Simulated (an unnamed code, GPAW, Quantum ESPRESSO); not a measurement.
# Bands by layer and vacuum level of bilayer T-MgBr2, part 3 of 3

Wanted: the bands by layer, the work function or ionisation potential, and valence spectra of bilayer T-MgBr2.

unnamed code, Quantum ESPRESSO 7.5 and GPAW 26.7.0; DFT, PBEsol, plane-wave PAW, default files, scalar-relativistic (the session's first sound run).

So far, gap on the k-mesh (eV): step 3 (relaxing the atoms, PBEsol) 4.64; step 4 (layer-resolved bands, DOS and potential, PBEsol) 4.64; step 9 (the same cell in GPAW, PBEsol, GPAW) 4.66.

### Step 10. GPAW with atomic orbitals

This step: DFT, PBEsol, PAW datasets of GPAW, numerical atomic orbitals (LCAO), scalar-relativistic (GPAW 26.7.0).

An atomic-orbital basis pays off in large cells; this run shows what it costs in accuracy.

run.py

```python
import json
import numpy as np
from ase import Atoms
from ase.parallel import paropen
from gpaw import GPAW, PW, FermiDirac, Mixer, MixerDif, setup_paths

setup_paths.insert(0, '.')
atoms = Atoms(['Br', 'Mg', 'Br', 'Br', 'Mg', 'Br'],
              cell=[[3.81, 0.0, 0.0], [-1.905, 3.299557, 0.0], [0.0, 0.0, 24.39]],
              scaled_positions=[[0.333333, 0.666667, 0.685047], [-0.0, -0.0, 0.623559], [0.666667, 0.333333, 0.56234], [0.333333, 0.666667, 0.43766], [0.0, 0.0, 0.376441], [0.666667, 0.333333, 0.314953]],
              pbc=(True, True, True))
params = dict(mode='lcao',
              xc='PBEsol',
              kpts={'size': (12, 12, 1), 'gamma': True},
              occupations=FermiDirac(0.02),
              nbands=-10,
              maxiter=200,
              txt='gs.txt',
              basis='dzp',
              h=0.2,
              mixer=Mixer(0.05, 8, 80))
atoms.calc = calc = GPAW(**params)
atoms.get_potential_energy()
ef = calc.get_fermi_level()
nk, ns = len(calc.get_ibz_k_points()), calc.get_number_of_spins()
out = dict(free=atoms.get_potential_energy(force_consistent=True), ef=ef, nel=calc.get_number_of_electrons(), cell=atoms.cell[:], frac=atoms.get_scaled_positions(wrap=False),
           eig=[[calc.get_eigenvalues(k, s) for k in range(nk)] for s in range(ns)], forces=atoms.get_forces(apply_constraint=False))
out['v'] = calc.get_electrostatic_potential().mean(axis=(0, 1))
out['site_potential'] = calc.get_atomic_electrostatic_potentials()
dos = calc.dos(shift_fermi_level=False)
e = ef + np.arange(-30, 12, 0.05)
out['e'], out['dos'] = e - ef, dos.raw_dos(e, width=0.12)
kpts = [[0.333333, 0.333333, 0.0], [0.316667, 0.316667, 0.0], [0.3, 0.3, 0.0], [0.283333, 0.283333, 0.0], ..., [0.35, 0.3, 0.0]]  # list cut here
bands = calc.fixed_density(kpts=kpts, symmetry='off', txt='bands.txt')
out['band_e'] = [[bands.get_eigenvalues(k, s) for k in range(len(kpts))] for s in range(ns)]
bands.write('bands.gpw', mode='all')
with paropen('out.json', 'w') as f:
    json.dump(out, f, default=lambda a: a.tolist())
```

Run with:

```
> gpaw-setup -f PBEsol Br > setup.log
> gpaw-setup -f PBEsol Mg > setup.log
> OMP_NUM_THREADS=1 mpirun -n 8 gpaw python run.py > run.log
```

Numbers from this step:

| Property | Result |
| --- | --- |
| free energy | -18.35 eV |
| Fermi energy | -0.2747 eV |
| gap on the k-mesh | 4.712 eV |
| ionisation potential, upper face | 7.572 eV |
| upper vacuum level less the lowest empty level (Kohn–Sham affinity) | 2.860 eV |
| ionisation potential, lower face | 7.572 eV |

A(k,E), total over k along the path and E. Zero: valence-band maximum.

Ten even steps from '_' (0.0 eV⁻¹) to '@' (13.0 eV⁻¹), each cell a mean:
```
__________________..__________..::....::::::::::::..________
::::::::::::::::____..::..::::____....______________..::::::
________________....____..__............::::::::::::..______
__________________..............____________________________
______________________......________________________________
____________________________________________________________
____________________________________________________________
____________________________________________________________
____________________________________________________________
____________________________________________________________
____________________________________________________________
____________________________________________________________
____________________..........______________________________
::..::::::::--==++**##@@@@@@%%++============--::::::......::
::::::..::====----==--::....--====----::....::----------::::
__..::::::::..::--::__________..::..::::----======--::::____
::::..::::::::::__________________..........______..::::::::
++==--::::::..______________________..::..__________..::====
::::::--::::::::::::..........::::::::::--::::::::::..::::::
________________________________________..::::::::::::..____
____________________________________________________________
____________________________________________________________
```
Columns: k along the path (Å⁻¹) from 0 to 2.60; rows upwards: E (eV) from -4.88 to 7.17.

Peaks of A(k,E) at the labelled points: for each region the eleven nearest the zero at most, each over 6 % of that point's highest, and the highest may be left out; weight and spread sum the levels within three half widths or 0.3 eV, so near peaks share levels. Peaks of the spectral function, the first 40 of 91 rows:

| point | weight on | E (eV) | A (1/eV) | weight near the peak | rms spread of levels (eV) |
| --- | --- | --- | --- | --- | --- |
| K | total | -3.2 | 7.232 | 2 | 0.073 |
| K | total | -3.06 | 7.324 | 2 | 0.073 |
| K | total | -2.68 | 13.3 | 4 | 0.141 |
| K | total | -2.4 | 13.33 | 4 | 0.141 |
| K | total | -2 | 6.809 | 2 | 0.107 |
| K | total | -1.78 | 6.873 | 2 | 0.107 |
| K | total | -0.88 | 12.96 | 2 | 0 |
| K | total | -0.46 | 12.93 | 2 | 0 |
| K | total | 6.42 | 6.578 | 2 | 0.135 |
| K | total | 6.7 | 6.455 | 2 | 0.135 |
| K | top | -3.2 | 1.945 | 0.589 | 0.073 |
| K | top | -3.06 | 2.325 | 0.589 | 0.073 |
| K | top | -2.68 | 3.294 | 1.197 | 0.139 |
| K | top | -2.4 | 4.677 | 1.197 | 0.139 |
| K | top | -2 | 2.066 | 0.557 | 0.107 |
| K | top | -1.78 | 1.763 | 0.557 | 0.107 |
| K | top | -0.88 | 4.272 | 0.661 | 0 |
| K | top | -0.46 | 3.562 | 0.55 | 0 |
| K | top | 6.42 | 2.336 | 0.719 | 0.135 |
| K | top | 6.7 | 2.347 | 0.719 | 0.135 |
| K | middle | -3.2 | 3.342 | 0.823 | 0.072 |
| K | middle | -3.06 | 2.674 | 0.823 | 0.072 |
| K | middle | -2.68 | 6.717 | 1.607 | 0.136 |
| K | middle | -2.4 | 3.977 | 1.607 | 0.136 |
| K | middle | -2 | 2.677 | 0.886 | 0.107 |
| K | middle | -1.78 | 3.346 | 0.886 | 0.107 |
| K | middle | -0.88 | 4.42 | 0.678 | 0 |
| K | middle | -0.46 | 5.802 | 0.901 | 0 |
| K | middle | 6.42 | 1.905 | 0.562 | 0.135 |
| K | middle | 6.7 | 1.761 | 0.562 | 0.135 |
| Γ | total | -3.28 | 6.227 | 1 | 0 |
| Γ | total | -2.74 | 6.217 | 1 | 0 |
| Γ | total | -0.88 | 6.497 | 1 | 0 |
| Γ | total | -0.34 | 17.38 | 7 | 0.12 |
| Γ | total | -0.28 | 18.13 | 9 | 0.132 |
| Γ | total | -0.08 | 26.43 | 9 | 0.132 |
| Γ | total | 4.72 | 6.222 | 1 | 0 |
| Γ | total | 5.4 | 6.352 | 1 | 0 |
| Γ | total | 6.08 | 7.602 | 2 | 0.049 |
| Γ | total | 6.16 | 7.759 | 2 | 0.049 |

The planar mean, electrostatic potential oscillates, so the rows of the table below give means over windows of 1 Å about each position, cut where the curve ends. Its maxima inside the range that stand out by 2 % of the span (Å: eV): 8.5: -0.976, 9.9: -1.05, 12.2: 6.93, 14.5: -1.05, 15.9: -0.976. Its minima: 7.7: -10.3, 9.1: -4.49, 10.7: -10.3, 13.7: -10.3, 15.2: -4.49, 16.7: -10.3.

From the valence-band maximum. Planar mean, electrostatic potential against z; means over each step:

| z (Å) | planar mean, electrostatic potential (eV) |
| --- | --- |
| 0 | 7.57 |
| 1 | 7.57 |
| 2 | 7.57 |
| 3 | 7.57 |
| 4 | 7.57 |
| 5 | 7.57 |
| 6 | 7.31 |
| 7 | 1.22 |
| 8 | -6.09 |
| 9 | -3.03 |
| 10 | -3.33 |
| 11 | -4.24 |
| 12 | 6.34 |
| 13 | 1.63 |
| 14 | -6.37 |
| 15 | -3.00 |
| 16 | -3.07 |
| 17 | -4.62 |
| 18 | 6.52 |
| 19 | 7.55 |
| 20 | 7.57 |
| 21 | 7.57 |
| 22 | 7.57 |
| 23 | 7.57 |
| 24 | 7.57 |

The DOS has structure finer than the step of the table below, so its rows give means over 1 eV, whole bins alone (the curve runs from -15.1 to 7.92 eV). Peaks (eV: height): -13.0: 17.3, -3.1: 7.22, -0.4: 15.8, 6.4: 5.87, 7.1: 4.25.

The DOS by E, zero at the valence-band maximum; means over each step:

| E (eV) | DOS (states/eV/cell) |
| --- | --- |
| -14 | 0.927 |
| -13 | 7.07 |
| -12 | 0 |
| -11 | 0 |
| -10 | 0 |
| -9 | 0 |
| -8 | 0 |
| -7 | 0 |
| -6 | 0 |
| -5 | 0 |
| -4 | 0.334 |
| -3 | 5.93 |
| -2 | 4.02 |
| -1 | 8.27 |
| 0 | 5.44 |
| 1 | 0 |
| 2 | 0 |
| 3 | 0 |
| 4 | 2.0e-4 |
| 5 | 0.197 |
| 6 | 3.54 |
| 7 | 2.82 |

Levels are drawn here with a half width of 0.05 eV, so heights of A(k,E) don't compare between steps with other widths.

### Step 11. The programs side by side

Same cell, functional and SCF mesh; potentials, basis and cutoffs are each program's own. Levels count from each run's own zero. The LCAO run uses a double-zeta polarised basis, which isn't converged: its levels can miss those of plane waves by tenths of an eV or more, filled ones included.

| quantity | unnamed code | QE | GPAW | GPAW LCAO |
| --- | --- | --- | --- | --- |
| ionisation potential, upper face (eV) | 7.34 | 7.34 | 7.34 | 7.57 |
| level at K (eV) | -1.94 | -1.94 | -1.94 | -1.99 |
| level at K (eV) | -1.72 | -1.72 | -1.72 | -1.78 |
| level at K (eV) | -0.90 | -0.90 | -0.90 | -0.88 |
| level at K (eV) | -0.48 | -0.48 | -0.48 | -0.46 |
| level at Γ (eV) | -0.34 | -0.34 | -0.34 | -0.35 |
| level at Γ (eV) | -0.09 | -0.09 | -0.09 | -0.08 |
| level at Γ (eV) | -0.06 | -0.06 | -0.06 | -0.08 |
| level at Γ (eV) | 0.00 | 0.00 | 0.00 | -0.03 |
| level at M (eV) | -0.65 | -0.65 | -0.65 | -0.58 |
| level at M (eV) | -0.59 | -0.59 | -0.59 | -0.58 |
| level at M (eV) | -0.54 | -0.54 | -0.54 | -0.53 |
| level at M (eV) | -0.39 | -0.39 | -0.39 | -0.35 |

### Step 12. What came out

```yaml
ionisation_potential: 7.34 eV
electron_affinity_kohn_sham: 2.69 eV
```

The valence top of bilayer T-MgBr2 lies 7.34 eV below the vacuum and the lowest empty level 2.69 eV. The gap on the path is nearly direct (the least direct gap, at Γ, is within 0.03 eV). The scalar-relativistic gap is 0.53 eV wider than in the crystal as given, the usual direction, since the bands that disperse along the stacking narrow in few sheets; relaxation of the sheet may add to it. At 21.2 eV the valence spectrum has its highest listed peaks within 10.8 eV at 0.6 eV (Br 4p) and 2.8 eV (Br 4p). At 1486.7 eV the valence spectrum has its highest listed peaks within 13 eV at 0.6 eV (Br 4p) and 2.9 eV (Br 4p). The shell named is the one with most of the intensity, cross sections included, not always the one with most states there. In the main run, from 1486.7 eV towards hard X-rays the Br 4s share grows by 21 points, as its cross section falls more slowly with photon energy than those of the shells it gains on. The plane-wave programs agree on the ionisation potential, upper face to 0.01 eV. Over the 12 levels in this table, those of QE differ from the unnamed code's by 0.000 eV on average and 0.001 eV at most, matching each to the nearest level within 0.3 eV. Over the 12 levels in this table, those of GPAW differ from the unnamed code's by 0.001 eV on average and 0.002 eV at most, matching each to the nearest level within 0.3 eV. Over the 12 levels in this table, those of GPAW LCAO differ from the unnamed code's by 0.028 eV on average and 0.065 eV at most, matching each to the nearest level within 0.3 eV. The in-plane lattice is the parent's, not this functional's own, and band edges are sensitive to such strain. The affinity uses the Kohn–Sham gap, which is too small, so the true affinity is lower and the true ionisation potential usually higher.

[Logs are printed without paths, hosts, clocks, repeated set-up lines and the standing remarks that a program may print on its own settings, such as how far it seeks lower states.]

[Hosts, paths, dates, database ids (printed as entryN), source tags and the programs' standing remarks are cut or masked in the printed files.]

[Maps of the electrostatic potential energy from the unnamed code leave out the sawtooth potential of an applied field or a dipole correction, so their vacuum need not be flat; work functions include it.]
